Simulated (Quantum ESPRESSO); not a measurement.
# PbS (Galena): functionals and potentials for phonons, part 3 of 5

How much do the vibrations of PbS (Galena) move from one level of theory to another?

Quantum ESPRESSO 7.5; DFT LDA, scalar-relativistic, plane waves, PseudoDojo norm-conserving pseudopotentials.

So far. Step 6 (Modes with the sum rule): The rule moves no optical mode by more than 0.1 cm⁻¹. Step 10 (Zone-centre response, PBE, PseudoDojo NC): The acoustic modes at Γ come out as far as 1.1 cm⁻¹ from zero, where they should vanish, a small numerical error; the Born charges miss their sum rule by 0.0012 e, which is good.

The database entry behind the starting cell differs from later determinations by our own check (about 0.1 % short), so it need not match the best structure at ambient conditions.

## Step 11: Modes with the sum rule, PBE, PseudoDojo NC

Level of this step: DFT PBE, scalar-relativistic, plane waves, PseudoDojo norm-conserving pseudopotentials (Quantum ESPRESSO).

dynmat.in

```
&INPUT
  fildyn = 'g.dyn'
  asr    = 'simple'
  fileig = 'dynmat.eig'
  lperm  = .true.
/
```

Launch:

```sh
$ dynmat.x -in dynmat.in > dynmat.out
```

The program printed:

```text
[banners, grids, parts of the stress and lines that vanish by symmetry left out]
[banner, memory and clock lines left out]
Program DYNMAT v.7.5

     Reading Dynamical Matrix from file g.dyn
     ...Force constants read
     ...epsilon and Z* read
     A direction for q was not specified:TO-LO splitting will be absent

     Polarizability (A^3 units)
     multiply by 0.166041 for Clausius-Mossotti correction
        65.059367    0.000000   -0.000000
         0.000000   65.059367    0.000000
[...]
IR activities are in (D/A)^2/amu units

# mode   [cm-1]    [THz]      IR
    1      0.00    0.0000    0.0000
    2      0.00    0.0000    0.0000
    3      0.00    0.0000    0.0000
    4     48.84    1.4642   15.6807
    5     48.84    1.4642   15.6807
    6     48.84    1.4642   15.6807

Electronic dielectric permittivity tensor (relative, adimensional)
[...]
... with zone-center polar mode contributions
[...]
0.000000  274.471418    0.000000
         0.000000    0.000000  274.471418
```

Wall time 0.63 s (1 thread of AMD EPYC 7B13 (Zen 3), shared host).

This step gave:

- highest optical zone-centre mode (no LO-TO term): 48.84 cm⁻¹
- lowest optical zone-centre mode: 48.84 cm⁻¹
- mean static dielectric constant: 274.5

Unit eigenvectors of the mass-weighted matrix after the sum rule; no LO-TO term. The modes at Γ (shares of kinetic energy by element, %):

| mode | frequency (cm⁻¹) | symmetry | Pb % | S % |
| --- | --- | --- | --- | --- |
| 1 | 0.0 | acoustic | 87 | 13 |
| 2 | 0.0 | acoustic | 87 | 13 |
| 3 | 0.0 | acoustic | 87 | 13 |
| 4 | 48.8 | T1u | 13 | 87 |
| 5 | 48.8 | T1u | 13 | 87 |
| 6 | 48.8 | T1u | 13 | 87 |

With PBE and PseudoDojo NC the highest optical mode lies at 49 cm⁻¹, -29.6 % from the first level, in a cell 8.6 % larger.

## Step 12: A frozen mode, PBE, PseudoDojo NC

The atoms are moved along one mode, by 0.015 Å at most in any Cartesian component, and the restoring forces give its frequency without the response code: a check of the response kernel of this functional.

frozen.in

```
&CONTROL
  calculation = 'scf'
  prefix      = 'x'
  outdir      = './tmp'
  pseudo_dir  = './pseudo'
  tprnfor     = .true.
/
&SYSTEM
  ibrav       = 0
  nat         = 2
  ntyp        = 2
  ecutwfc     = 62.0
  occupations = 'fixed'
  nbnd        = 12
/
&ELECTRONS
  conv_thr         = 1.0d-11
  mixing_beta      = 0.7
  electron_maxstep = 100
/
ATOMIC_SPECIES
 Pb    207.2000  Pb.upf
 S      32.0600  S.upf
CELL_PARAMETERS angstrom
    -3.004782121    0.000000000    3.004782121
     0.000000000    3.004782121    3.004782121
    -3.004782121    3.004782121    0.000000000
ATOMIC_POSITIONS crystal
 Pb     0.000386253  -0.000386253   0.000386253
 S      0.497503979   0.502496021   0.497503979
K_POINTS automatic
 12 12 12 0 0 0
```

Launch:

```sh
$ OMP_NUM_THREADS=1 mpirun -n 4 pw.x -nk 4 -in frozen.in > frozen.out
```

The program printed:

```text
[banner, memory and clock lines left out]
Program PWSCF v.7.5

     Message from routine setup:
     using ibrav=0 with symmetry is DISCOURAGED, use correct ibrav instead

     G-vector sticks info

     bravais-lattice index     =            0
     lattice parameter (alat)  =       8.0302  a.u.
     unit-cell volume          =     366.1555 (a.u.)^3
     number of atoms/cell      =            2
     number of atomic types    =            2
     number of electrons       =        20.00
     number of Kohn-Sham states=           12
     kinetic-energy cutoff     =      62.0000  Ry
     charge density cutoff     =     248.0000  Ry
     scf convergence threshold =      1.0E-11
     mixing beta               =       0.7000
     number of iterations used =            8  plain     mixing
     Exchange-correlation= PBE
                           (   1   4   3   4   0   0   0)

     celldm(1)=   8.030209  celldm(2)=   0.000000  celldm(3)=   0.000000
     celldm(4)=   0.000000  celldm(5)=   0.000000  celldm(6)=   0.000000

     crystal axes: (cart. coord. in units of alat)
               a(1) = (  -0.707107   0.000000   0.707107 )
               a(2) = (   0.000000   0.707107   0.707107 )
               a(3) = (  -0.707107   0.707107   0.000000 )

     reciprocal axes: (cart. coord. in units 2 pi/alat)
               b(1) = ( -0.707107 -0.707107  0.707107 )
               b(2) = (  0.707107  0.707107  0.707107 )
               b(3) = ( -0.707107  0.707107 -0.707107 )

     PseudoPot. # 1 for Pb read from file:
     ./pseudo/Pb.upf
     Pseudo is Norm-conserving + core correction, Zval = 14.0
     Using radial grid of 1678 points,  6 beta functions with:
                l(1) =   0
                l(2) =   0
                l(3) =   1
                l(4) =   1
                l(5) =   2
                l(6) =   2

     PseudoPot. # 2 for S  read from file:
     ./pseudo/S.upf
     Pseudo is Norm-conserving + core correction, Zval =  6.0
     Using radial grid of 1148 points,  6 beta functions with:
                l(1) =   0
                l(2) =   0
                l(3) =   1
                l(4) =   1
                l(5) =   2
                l(6) =   2

     atomic species   valence    mass     pseudopotential
     Pb               14.00   207.20000     Pb( 1.00)
     S                 6.00    32.06000     S ( 1.00)

      8 Sym. Ops. (no inversion) found

   Cartesian axes

     site n.     atom                  positions (alat units)
         1        Pb     tau(   1) = (  -0.0005462   0.0000000   0.0000000  )
         2        S      tau(   2) = (  -0.7035769   0.7071068   0.7071068  )

     number of k points=   163

     Number of k-points >= 100: set verbosity='high' to print them.

     Dense  grid:    24045 G-vectors     FFT dimensions: (  45,  45,  45)

     Initial potential from superposition of free atoms

     starting charge      19.9978, renormalised to      20.0000
     Starting wfcs are   13 randomized atomic wfcs

     per-process dynamical memory:    44.7 Mb

     Self-consistent Calculation

     iteration #  1     ecut=    62.00 Ry     beta= 0.70
     Davidson diagonalization with overlap
     ethr =  1.00E-02,  avg # of iterations =  2.1

     Threshold (ethr) on eigenvalues was too large:
     Diagonalizing with lowered threshold

     Davidson diagonalization with overlap
     ethr =  7.31E-04,  avg # of iterations =  2.0

     total energy              =    -162.79068710 Ry
     estimated scf accuracy    <       0.14051882 Ry

     iteration #  2     ecut=    62.00 Ry     beta= 0.70
     Davidson diagonalization with overlap
     ethr =  7.03E-04,  avg # of iterations =  2.9

     total energy              =    -162.82827642 Ry
     estimated scf accuracy    <       0.12258496 Ry

     iteration #  3     ecut=    62.00 Ry     beta= 0.70
     Davidson diagonalization with overlap
     ethr =  6.13E-04,  avg # of iterations =  2.0

     total energy              =    -162.85211387 Ry
     estimated scf accuracy    <       0.00053210 Ry

     iteration #  4     ecut=    62.00 Ry     beta= 0.70
     Davidson diagonalization with overlap
     c_bands:  1 eigenvalues not converged
     ethr =  2.66E-06,  avg # of iterations =  7.3

     total energy              =    -162.85251991 Ry
     estimated scf accuracy    <       0.00049346 Ry

     iteration #  5     ecut=    62.00 Ry     beta= 0.70
     Davidson diagonalization with overlap
     c_bands:  1 eigenvalues not converged
     ethr =  2.47E-06,  avg # of iterations =  2.2

     total energy              =    -162.85257781 Ry
     estimated scf accuracy    <       0.00001836 Ry

     iteration #  6     ecut=    62.00 Ry     beta= 0.70
     Davidson diagonalization with overlap
     ethr =  9.18E-08,  avg # of iterations =  3.6

     total energy              =    -162.85258310 Ry
     estimated scf accuracy    <       0.00000020 Ry

     iteration #  7     ecut=    62.00 Ry     beta= 0.70
     Davidson diagonalization with overlap
     ethr =  9.82E-10,  avg # of iterations =  3.9

     total energy              =    -162.85258316 Ry
     estimated scf accuracy    <       0.00000027 Ry

     iteration #  8     ecut=    62.00 Ry     beta= 0.70
     Davidson diagonalization with overlap
     ethr =  9.82E-10,  avg # of iterations =  2.0

     total energy              =    -162.85258315 Ry
     estimated scf accuracy    <       0.00000005 Ry

     iteration #  9     ecut=    62.00 Ry     beta= 0.70
     Davidson diagonalization with overlap
     ethr =  2.39E-10,  avg # of iterations =  3.1

     total energy              =    -162.85258317 Ry
     estimated scf accuracy    <       0.00000002 Ry

     iteration # 10     ecut=    62.00 Ry     beta= 0.70
     Davidson diagonalization with overlap
     ethr =  8.61E-11,  avg # of iterations =  2.0

     total energy              =    -162.85258317 Ry
     estimated scf accuracy    <          1.1E-10 Ry

     iteration # 11     ecut=    62.00 Ry     beta= 0.70
     Davidson diagonalization with overlap
     ethr =  5.27E-13,  avg # of iterations =  5.1

     total energy              =    -162.85258317 Ry
     estimated scf accuracy    <          1.3E-11 Ry

     iteration # 12     ecut=    62.00 Ry     beta= 0.70
     Davidson diagonalization with overlap
     c_bands:  1 eigenvalues not converged
     ethr =  1.00E-13,  avg # of iterations =  2.1

     End of self-consistent calculation

     Number of k-points >= 100: set verbosity='high' to print the bands.

     highest occupied, lowest unoccupied level (ev):     8.0503    8.5568

!    total energy              =    -162.85258317 Ry
     estimated scf accuracy    <          1.2E-13 Ry

     The total energy is the sum of the following terms:
     one-electron contribution =     -38.02195478 Ry
     hartree contribution      =      31.19312180 Ry
     xc contribution           =     -46.24000894 Ry
     ewald contribution        =    -109.78374124 Ry

     convergence has been achieved in  12 iterations

     Forces acting on atoms (cartesian axes, Ry/au):

     atom    1 type  1   force =     0.00016654    0.00000000   -0.00000000
     atom    2 type  2   force =    -0.00016654   -0.00000000    0.00000000

     Total force =     0.000236     Total SCF correction =     0.000001

     XML data file, charge density, pseudopotentials, collected wavefunctions
```

Wall time 29 s (4 MPI ranks).

This step gave:

- gap on the k-mesh: 0.5065 eV
- frequency from the forces: 49.2 cm⁻¹
- frequency from linear response: 48.8 cm⁻¹

The forces give 49.2 cm⁻¹ against 48.8 cm⁻¹ from linear response after the sum rule.

## Step 13: Relaxing the cell and atoms, optB88-vdW, GBRV ultrasoft

The potential files change with the level, under the same file names as before; they were made for another functional, which input_dft overrides.

This step: DFT optB88-vdW, scalar-relativistic, plane waves, GBRV ultrasoft pseudopotentials (Quantum ESPRESSO 7.5).

relax.in

```
&CONTROL
  calculation   = 'vc-relax'
  prefix        = 'x'
  outdir        = './tmp'
  pseudo_dir    = './pseudo'
  tprnfor       = .true.
  tstress       = .true.
  forc_conv_thr = 2.0d-05
  etot_conv_thr = 1.0d-07
  nstep         = 40
/
&SYSTEM
  ibrav       = 0
  nat         = 2
  ntyp        = 2
  ecutwfc     = 48
  ecutrho     = 288.0
  input_dft   = 'vdw-df-obk8'
  occupations = 'smearing'
  smearing    = 'gaussian'
  degauss     = 0.002
/
&ELECTRONS
  conv_thr         = 1.0d-11
  mixing_beta      = 0.7
  electron_maxstep = 100
/
&IONS
/
&CELL
  press_conv_thr = 0.2
/
ATOMIC_SPECIES
 Pb    207.2000  Pb.upf
 S      32.0600  S.upf
CELL_PARAMETERS angstrom
    -2.923189136    0.000000000    2.923189136
     0.000000000    2.923189136    2.923189136
    -2.923189136    2.923189136    0.000000000
ATOMIC_POSITIONS crystal
 Pb     0.000000000   0.000000000   0.000000000
 S      0.500000000   0.500000000   0.500000000
K_POINTS automatic
 10 10 10 0 0 0
```

Launch:

```sh
$ OMP_NUM_THREADS=1 mpirun -n 4 pw.x -nk 4 -in relax.in > relax.out
```

The program printed:

```text
[banners, grids, parts of the stress and lines that vanish by symmetry left out]
[banner, memory and clock lines left out]
Program PWSCF v.7.5

[...]
Exchange-correlation= VDW-DF-OBK8
                           (   1   4  23   0   1   0   0)
[...]
kinetic-energy cutoff     =      48.0000  Ry
     charge density cutoff     =     288.0000  Ry
     scf convergence threshold =      1.0E-11
[...]
energy convergence thresh.=      1.0E-07
     force convergence thresh. =      2.0E-05
     press convergence thresh. =      2.0E-01
     Exchange-correlation= VDW-DF-OBK8
                           (   1   4  23   0   1   0   0)
[...]
48 Sym. Ops., with inversion, found
[...]
number of k points=    47  Gaussian smearing, width (Ry)=  0.0020
[...]
End of self-consistent calculation
[...]
press convergence thresh. =      2.0E-01
     Exchange-correlation= VDW-DF-OBK8
                           (   1   4  23   0   1   0   0)
[...]
48 Sym. Ops., with inversion, found
[...]
number of k points=    47  Gaussian smearing, width (Ry)=  0.0020
[...]
c_bands:  1 eigenvalues not converged
[...]
c_bands:  1 eigenvalues not converged
[...]
End of self-consistent calculation
[...]
the Fermi energy is     8.2460 ev
!    total energy              =    -188.84447798 Ry
[...]
convergence has been achieved in  11 iterations
[...]
atom    1 type  1   force =     0.00000000   -0.00000000    0.00000000
     atom    2 type  2   force =    -0.00000000    0.00000000   -0.00000000
     Total force =     0.000000     Total SCF correction =     0.000000
[...]
total   stress  (Ry/bohr**3)                   (kbar)     P=        0.07
[...]
XML data file, charge density, pseudopotentials, collected wavefunctions
```

Wall time 74 s (4 MPI ranks); 4.9 min of CPU time.

Relaxation path:

| step | energy less that of the first step (eV) | largest force (eV/Å) | pressure (GPa) | volume (Å³) |
| --- | --- | --- | --- | --- |
| 1 | 0.0000 | 0.0000 | 4.70 | 49.96 |
| 2 | -0.0287 | 0.0000 | 2.98 | 51.16 |
| 3 | -0.0465 | 0.0000 | 1.28 | 52.51 |
| 4 | -0.0510 | 0.0000 | 0.09 | 53.58 |
| 5 | -0.0511 | 0.0000 | 0.00 | 53.67 |
| 6 | -0.0511 | 0.0000 | 0.00 | 53.67 |
| 7 | -0.0522 | 0.0000 | 0.01 | 53.67 |

| conventional cell, symmetrised | before | after | change |
| --- | --- | --- | --- |
| a (Å) | 5.846 | 5.988 | +2.4 % |
| b (Å) | 5.846 | 5.988 | +2.4 % |
| c (Å) | 5.846 | 5.988 | +2.4 % |
| volume (Å³/atom) | 24.98 | 26.83 | +7.4 % |

Final coordinates:

```cif
data_structure
_symmetry_space_group_name_H-M 'P 1'
_symmetry_Int_Tables_number 1
_cell_length_a 4.2339
_cell_length_b 4.2339
_cell_length_c 4.2339
_cell_angle_alpha 60.000
_cell_angle_beta 60.000
_cell_angle_gamma 60.000
_cell_volume 53.67
loop_
_atom_site_label
_atom_site_type_symbol
_atom_site_fract_x
_atom_site_fract_y
_atom_site_fract_z
_atom_site_occupancy
Pb1 Pb 0.00000 0.00000 0.00000 1
S2 S 0.50000 0.50000 0.50000 1
```

Numbers from this step:

```
volume per atom   : 26.83 Å³
pressure          : 0.007000 GPa
gap on the k-mesh : 0.5039 eV
```

The volume changes by +7.4 % from the cell with which this run began.

## Step 14: Self-consistent run for the response, optB88-vdW, GBRV ultrasoft

scf.in

```
&CONTROL
  calculation = 'scf'
  prefix      = 'x'
  outdir      = './tmp'
  pseudo_dir  = './pseudo'
  tprnfor     = .true.
  tstress     = .true.
/
&SYSTEM
  ibrav       = 0
  nat         = 2
  ntyp        = 2
  ecutwfc     = 40.0
  ecutrho     = 240.0
  input_dft   = 'vdw-df-obk8'
  occupations = 'smearing'
  smearing    = 'gaussian'
  degauss     = 0.002
/
&ELECTRONS
  conv_thr         = 1.0d-12
  mixing_beta      = 0.7
  electron_maxstep = 100
/
ATOMIC_SPECIES
 Pb    207.2000  Pb.upf
 S      32.0600  S.upf
CELL_PARAMETERS angstrom
    -2.993850338    0.000000000    2.993850338
     0.000000000    2.993850338    2.993850338
    -2.993850338    2.993850338    0.000000000
ATOMIC_POSITIONS crystal
 Pb     0.000000000   0.000000000   0.000000000
 S      0.500000000   0.500000000   0.500000000
K_POINTS automatic
 12 12 12 0 0 0
```

Launch:

```sh
$ OMP_NUM_THREADS=1 mpirun -n 4 pw.x -nk 4 -in scf.in > scf.out
```

The program printed:

```text
[banners, grids, parts of the stress and lines that vanish by symmetry left out]
[banner, memory and clock lines left out]
Program PWSCF v.7.5

[...]
Exchange-correlation= VDW-DF-OBK8
                           (   1   4  23   0   1   0   0)
[...]
kinetic-energy cutoff     =      40.0000  Ry
     charge density cutoff     =     240.0000  Ry
     scf convergence threshold =      1.0E-12
[...]
Exchange-correlation= VDW-DF-OBK8
                           (   1   4  23   0   1   0   0)
[...]
48 Sym. Ops., with inversion, found
[...]
number of k points=    72  Gaussian smearing, width (Ry)=  0.0020
[...]
End of self-consistent calculation
[...]
the Fermi energy is     8.2462 ev
!    total energy              =    -188.84420905 Ry
[...]
convergence has been achieved in  18 iterations
[...]
atom    1 type  1   force =    -0.00000000    0.00000000   -0.00000000
     atom    2 type  2   force =     0.00000000    0.00000000    0.00000000
     Total force =     0.000000     Total SCF correction =     0.000000
[...]
total   stress  (Ry/bohr**3)                   (kbar)     P=        0.44
[...]
XML data file, charge density, pseudopotentials, collected wavefunctions
```

Wall time 36 s (4 MPI ranks).

Numbers from this step:

```yaml
pressure: 0.04400 GPa
gap_on_the_k_mesh: 0.5037 eV
```

## Step 15: Ground state, optB88-vdW, GBRV ultrasoft

Edit scf.in of step 14 so:

```diff
@@ -15,5 +15,4 @@
   input_dft   = 'vdw-df-obk8'
-  occupations = 'smearing'
-  smearing    = 'gaussian'
-  degauss     = 0.002
+  occupations = 'fixed'
+  nbnd        = 12
 /
```

The program printed:

```text
[banners, grids, parts of the stress and lines that vanish by symmetry left out]
[banner, memory and clock lines left out]
Program PWSCF v.7.5

[...]
Exchange-correlation= VDW-DF-OBK8
                           (   1   4  23   0   1   0   0)
[...]
kinetic-energy cutoff     =      40.0000  Ry
     charge density cutoff     =     240.0000  Ry
     scf convergence threshold =      1.0E-12
[...]
Exchange-correlation= VDW-DF-OBK8
                           (   1   4  23   0   1   0   0)
[...]
48 Sym. Ops., with inversion, found
[...]
number of k points=    72
[...]
End of self-consistent calculation
[...]
highest occupied, lowest unoccupied level (ev):     7.9777    8.4814
!    total energy              =    -188.84420905 Ry
[...]
convergence has been achieved in  16 iterations
[...]
atom    1 type  1   force =    -0.00000000    0.00000000    0.00000000
     atom    2 type  2   force =     0.00000000    0.00000000   -0.00000000
     Total force =     0.000000     Total SCF correction =     0.000000
[...]
total   stress  (Ry/bohr**3)                   (kbar)     P=        0.44
[...]
XML data file, charge density, pseudopotentials, collected wavefunctions
```

Wall time 35 s (4 MPI ranks).

(Part 3 of 5 ends here.)

[Host names and launcher messages were left out of these logs when they were recorded.]

[Logs are printed without paths, hosts, clocks, repeated set-up lines and the standing remarks that a program may print on its own settings, such as how far it seeks lower states.]

[Hosts, paths, dates, database ids (printed as entryN), source tags and the programs' standing remarks are cut or masked in the printed files.]
